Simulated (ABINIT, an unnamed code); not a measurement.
# How the form of the self-energy moves the gap of SF6 (Im-3m), part 2 of 2

Aim: compare treatments of exchange, screening and correlation for the gap of SF6 (Im-3m).

ABINIT 10.8.3; LDA and many-body steps on it, plane waves. Known limits of the many-body steps: not at the basis limit; coarse k mesh.

So far. Step 5 (G0W0, Hybertsen-Louie plasmon pole): Against G0W0 in ABINIT (2×2×2 mesh, 86 bands, screening to 114.3 eV, Godby-Needs plasmon pole), the gap moves by +0.814 eV. Step 6 (G0W0, von der Linden-Horsch plasmon pole): Against G0W0 in ABINIT (2×2×2 mesh, 86 bands, screening to 114.3 eV, Godby-Needs plasmon pole), the gap moves by +0.384 eV.

## (7) One-shot Hartree-Fock

This step: one-shot Hartree-Fock on LDA, plane waves, norm-conserving pseudopotentials.

run.abi reads:

```
acell 3*1.0 Angstrom
rprim 
  -2.873504736200 2.873504736200 2.873504736200
  2.873504736200 -2.873504736200 2.873504736200
  2.873504736200 2.873504736200 -2.873504736200
ntypat 2
znucl 16 9
natom 7
typat 1 2 2 2 2 2 2
xred 
  0.000000000000 0.000000000000 0.000000000000
  0.725627210000 0.725627210000 0.000000000000
  0.274372790000 0.274372790000 0.000000000000
  0.000000000000 0.274372790000 0.274372790000
  0.000000000000 0.725627210000 0.725627210000
  0.725627210000 0.000000000000 0.725627210000
  0.274372790000 0.000000000000 0.274372790000
pp_dirpath "pseudos"
pseudos "S.upf, F.upf"
ecut 36
ngkpt 2 2 2
nshiftk 1
shiftk 0 0 0
kptopt 1
chksymbreak 0
istwfk *1
occopt 1
irdwfk 1
optdriver 4
nband 28
gwcalctyp 5
ecutsigx 36
symsigma 1
nkptgw 1
kptgw 
  0.0000000000 0.0000000000 0.0000000000
bdgw 
  22 26
ixc_sigma 40
fftgw 31
indata_prefix "in"
outdata_prefix "out"
tmpdata_prefix "tmp"
```

Launch:

```console
OMP_NUM_THREADS=1 mpirun -n 4 abinit run.abi > log
```

Numbers of over 12 decimals in the logs are rounded to 6 here.

What it wrote:

```text
.Version 10.8.3 of ABINIT. v10.8.2 released Aug 2026.

 Symmetries : space group Im -3 m (#229); Bravais cI (body-center cubic)
[... echo of the input left out ...]
== DATASET  1 ==================================================================
-   mpi_nproc: 4, omp_nthreads: 1 (-1 if OMP is not activated)

--- !DatasetInfo
iteration_state: {dtset: 1, }
dimensions: {natom: 7, nkpt: 3, mband: 28, nsppol: 1, nspinor: 1, nspden: 1, mpw: 6620, }
cutoff_energies: {ecut:  36.0, pawecutdg:  -1.0, }
[...]
24  -3.665 -23.540 -31.261   0.000   1.000   0.000 -31.261  -7.721 -11.386
       25   2.467 -18.486 -12.553   0.000   1.000   0.000 -12.553   5.933   8.400
       26   6.635 -10.216  -5.170   0.000   1.000   0.000  -5.170   5.046  11.681

== END DATASET(S) ==============================================================
================================================================================

 -outvars: echo values of variables after computation  --------
           etotal      0.0000000000E+00
            nband          28
             nkpt           3
          spgroup         229
 [... the other variables as echoed above ...]

 Calculation completed.
```

Numbers from this step:

```yaml
quasiparticle_gap_on_the_points_computed: 19.79 eV
starting_gap_on_the_mesh: 6.132 eV
k_of_the_valence_top: 0, 0, 0
k_of_the_conduction_bottom: 0, 0, 0
least_direct_quasiparticle_gap_on_the_computed_points: 19.79 eV
```

Against G0W0 in ABINIT (2×2×2 mesh, 86 bands, screening to 114.3 eV, Godby-Needs plasmon pole), the gap moves by +7.788 eV.

## (8) Screening, 2×2×2 mesh, 86 bands, screening to 114.3 eV

This step: RPA screening on LDA, plane waves, norm-conserving pseudopotentials.

run.abi, as its differences from that of step 7:

```diff
@@ -28,14 +28,14 @@
 irdwfk 1
-optdriver 4
-nband 28
-gwcalctyp 5
-ecutsigx 36
-symsigma 1
-nkptgw 1
-kptgw 
-  0.0000000000 0.0000000000 0.0000000000
-bdgw 
-  22 26
-ixc_sigma 40
-fftgw 31
+optdriver 3
+nband 86
+ecuteps 4.2
+inclvkb 2
+awtr 1
+symchi 1
+gwcalctyp 2
+nfreqre 16
+freqremax 40 eV
+nfreqim 8
+spmeth 1
+nomegasf 120
 indata_prefix "in"
@@ -43 +43,2 @@
 tmpdata_prefix "tmp"
+fftgw 31
```

What it wrote:

```text
.Version 10.8.3 of ABINIT. v10.8.2 released Aug 2026.

 Symmetries : space group Im -3 m (#229); Bravais cI (body-center cubic)
[... echo of the input left out ...]
== DATASET  1 ==================================================================
-   mpi_nproc: 4, omp_nthreads: 1 (-1 if OMP is not activated)

--- !DatasetInfo
iteration_state: {dtset: 1, }
dimensions: {natom: 7, nkpt: 3, mband: 86, nsppol: 1, nspinor: 1, nspden: 1, mpw: 6620, }
cutoff_energies: {ecut:  36.0, pawecutdg:  -1.0, }
electrons: {nelect:   4.80000000E+01, charge:   0.00000000E+00, occopt:   1.00000000E+00, tsmear:   1.00000000E-02, }

 SCREENING: Calculation of the susceptibility and dielectric matrices

 Based on a program developped by R.W. Godby, V. Olevano, G. Onida, and L. Reining.
 Incorporated in ABINIT by V. Olevano, G.-M. Rignanese, and M. Torrent.
.Using double precision arithmetic ; gwpc =  8

[... cell and pseudopotentials left out ...]
--------------------------------------------------------------------------------

 ==== K-mesh for the wavefunctions ====
 Number of points in the irreducible wedge :     3
[... list of points left out ...]
 Together with 48 symmetry operations and time-reversal symmetry
 yields     8 points in the full Brillouin Zone.

 ==== Q-mesh for the screening function ====
 Number of points in the irreducible wedge :     3
[... list of points left out ...]
 Together with 48 symmetry operations and time-reversal symmetry
 yields     8 points in the full Brillouin Zone.

 setmesh: FFT mesh size selected  =    45x   45x   45
          total number of points  =        91125

 vcoul_init : cutoff-mode = AUXILIARY_FUNCTION
 q-points for optical limit:   1
     1)      0.000010    0.000020    0.000030

- screening: taking advantage of time-reversal symmetry
- Maximum band index for partially occupied states nbvw = 24
- Remaining bands to be divided among processors   nbcw = 62
- Number of bands treated by each node ~15

 Number of electrons calculated from density =   48.0000; Expected =   48.0000
 average of density, n =  0.074946
 r_s =    1.4714
 omega_plasma =   26.4077 [eV]

 calculating chi0 at frequencies [eV] :
  1    0.000000E+00    0.000000E+00
  2    2.666667E+00    0.000000E+00
  3    5.333333E+00    0.000000E+00
[...]
23    0.000000E+00    6.725573E+01
 24    0.000000E+00    9.469680E+01

--------------------------------------------------------------------------------
  q-point number  1        q = ( 0.000000, 0.000000, 0.000000) [r.l.u.]
--------------------------------------------------------------------------------
[... chi0 elements left out ...]
  [... further frequencies ...]

 No. of calculated frequencies >  15, stop printing
 For q-point:  0.000010 0.000020 0.000030
  dielectric constant =   1.7508
  dielectric constant without local fields =   1.9782

  Average fulfillment of the sum rule on Im[epsilon] for q-point    1 :     33.85  [%]
[... wings left out ...]
  q-point number  2        q = ( 0.500000, 0.000000, 0.000000) [r.l.u.]
--------------------------------------------------------------------------------
[... chi0 elements left out ...]
  [... further frequencies ...]

 No. of calculated frequencies >  15, stop printing
  Average fulfillment of the sum rule on Im[epsilon] for q-point    2 :     40.27  [%]

 [... 1 further q-points ...]
```

Numbers from this step:

```
ε∞ with local fields, on this mesh, along the program's q direction : 1.751
the same without local fields                                       : 1.978
plasma frequency                                                    : 26.41 eV
plane waves in the screening matrix                                 : 249
```

## (9) G0W0, contour deformation

This step: G0W0 on LDA, plane waves, norm-conserving pseudopotentials.

run.abi, as its differences from that of step 8:

```diff
@@ -28,14 +28,14 @@
 irdwfk 1
-optdriver 3
+optdriver 4
 nband 86
+gwcalctyp 2
+ecutsigx 36
+symsigma 1
+nkptgw 1
+kptgw 
+  0.0000000000 0.0000000000 0.0000000000
+bdgw 
+  22 26
 ecuteps 4.2
-inclvkb 2
-awtr 1
-symchi 1
-gwcalctyp 2
-nfreqre 16
-freqremax 40 eV
-nfreqim 8
-spmeth 1
-nomegasf 120
+irdscr 1
 indata_prefix "in"
```

What it wrote:

```text
.Version 10.8.3 of ABINIT. v10.8.2 released Aug 2026.

 Symmetries : space group Im -3 m (#229); Bravais cI (body-center cubic)
[... echo of the input left out ...]
== DATASET  1 ==================================================================
-   mpi_nproc: 4, omp_nthreads: 1 (-1 if OMP is not activated)

--- !DatasetInfo
iteration_state: {dtset: 1, }
dimensions: {natom: 7, nkpt: 3, mband: 86, nsppol: 1, nspinor: 1, nspden: 1, mpw: 6620, }
cutoff_energies: {ecut:  36.0, pawecutdg:  -1.0, }
[...]
23  -3.665 -23.540 -31.261   4.907   0.829  -0.206 -25.874  -2.334  -5.999
[...]
26   6.635 -10.216  -5.170  -2.131   0.904  -0.106  -7.581   2.635   9.270
       26   0.000   0.000   0.000  -0.001   0.000   0.000  -0.001  -0.001  -0.001

== END DATASET(S) ==============================================================
================================================================================

 -outvars: echo values of variables after computation  --------
           etotal      0.0000000000E+00
            nband          86
             nkpt           3
          spgroup         229
 [... the other variables as echoed above ...]

 Calculation completed.
```

Numbers from this step:

```
G0W0 gap on the points computed              : 11.97 eV
starting gap on the mesh                     : 6.132 eV
k of the valence top                         : 0, 0, 0
k of the conduction bottom                   : 0, 0, 0
least direct G0W0 gap on the computed points : 11.97 eV
```

Against G0W0 in ABINIT (2×2×2 mesh, 86 bands, screening to 114.3 eV, Godby-Needs plasmon pole), the gap moves by −0.028 eV.

## (10) The runs together

```
                                     run   mesh  bands  screening cutoff (eV)  DFT gap (eV)  gap on the mesh (eV)  direct (eV)  ε∞ used
          G0W0, Godby-Needs plasmon pole  2×2×2     86                  114.3         6.132                11.998       11.998     1.75
      G0W0, Hybertsen-Louie plasmon pole  2×2×2     86                  114.3         6.132                12.812       12.812     1.75
G0W0, von der Linden-Horsch plasmon pole  2×2×2     86                  114.3         6.132                12.382       12.382     1.75
                   one-shot Hartree-Fock  2×2×2      -                      -         6.132                19.786       19.786        -
               G0W0, contour deformation  2×2×2     86                  114.3         6.132                11.970       11.970     1.75
```

## (11) Summary of results

| Property | Result |
| --- | --- |
| G0W0, Godby-Needs plasmon pole | 11.998 eV |
| G0W0, Hybertsen-Louie plasmon pole | 12.812 eV |
| G0W0, von der Linden-Horsch plasmon pole | 12.382 eV |
| one-shot Hartree-Fock | 19.786 eV |
| G0W0, contour deformation | 11.970 eV |
| known limits | not at the basis limit; coarse k mesh |

In words: G0W0, Hybertsen-Louie plasmon pole: +0.814 eV against G0W0, Godby-Needs plasmon pole. G0W0, von der Linden-Horsch plasmon pole: +0.384 eV against G0W0, Godby-Needs plasmon pole. One-shot Hartree-Fock: +7.788 eV against G0W0, Godby-Needs plasmon pole. G0W0, contour deformation: −0.028 eV against G0W0, Godby-Needs plasmon pole. Bare exchange alone opens the gap to 19.79 eV; against G0W0, correlation takes back 7.79 eV. Bands and cutoff are finite, so the gap is not at the basis limit. The miss can reach some tenths of an eV and take either sign; the mesh is an error of its own. In the G0W0 runs levels were corrected at 1 k point alone, so a gap called «on the mesh» is the least over those, and an edge elsewhere would be missed. The 2×2×2 mesh is coarse for this cell, which bears on the long-range parts of exchange and screening.

[Paths, hosts, dates, memory and timing lines, banners, echoed tables and standing remarks are left out of the program output.]

[Logs are printed without paths, hosts, clocks, repeated set-up lines and the standing remarks that a program may print on its own settings, such as how far it seeks lower states.]

[Runs of the session that timed out or met a known fault of the program may be left out.]

[Hosts, paths, dates, database ids (printed as entryN), source tags and the programs' standing remarks are cut or masked in the printed files.]

[G0W0 gaps are taken among the corrected bands and points alone; a level outside them can change the order at an edge.]

[Where the unnamed code stands beside ABINIT at settings called matched, ABINIT's density can come from a denser mesh and the files from another edition; pairs whose starting gaps differed by over 0.03 eV were left out, so agreement reads better than it is.]
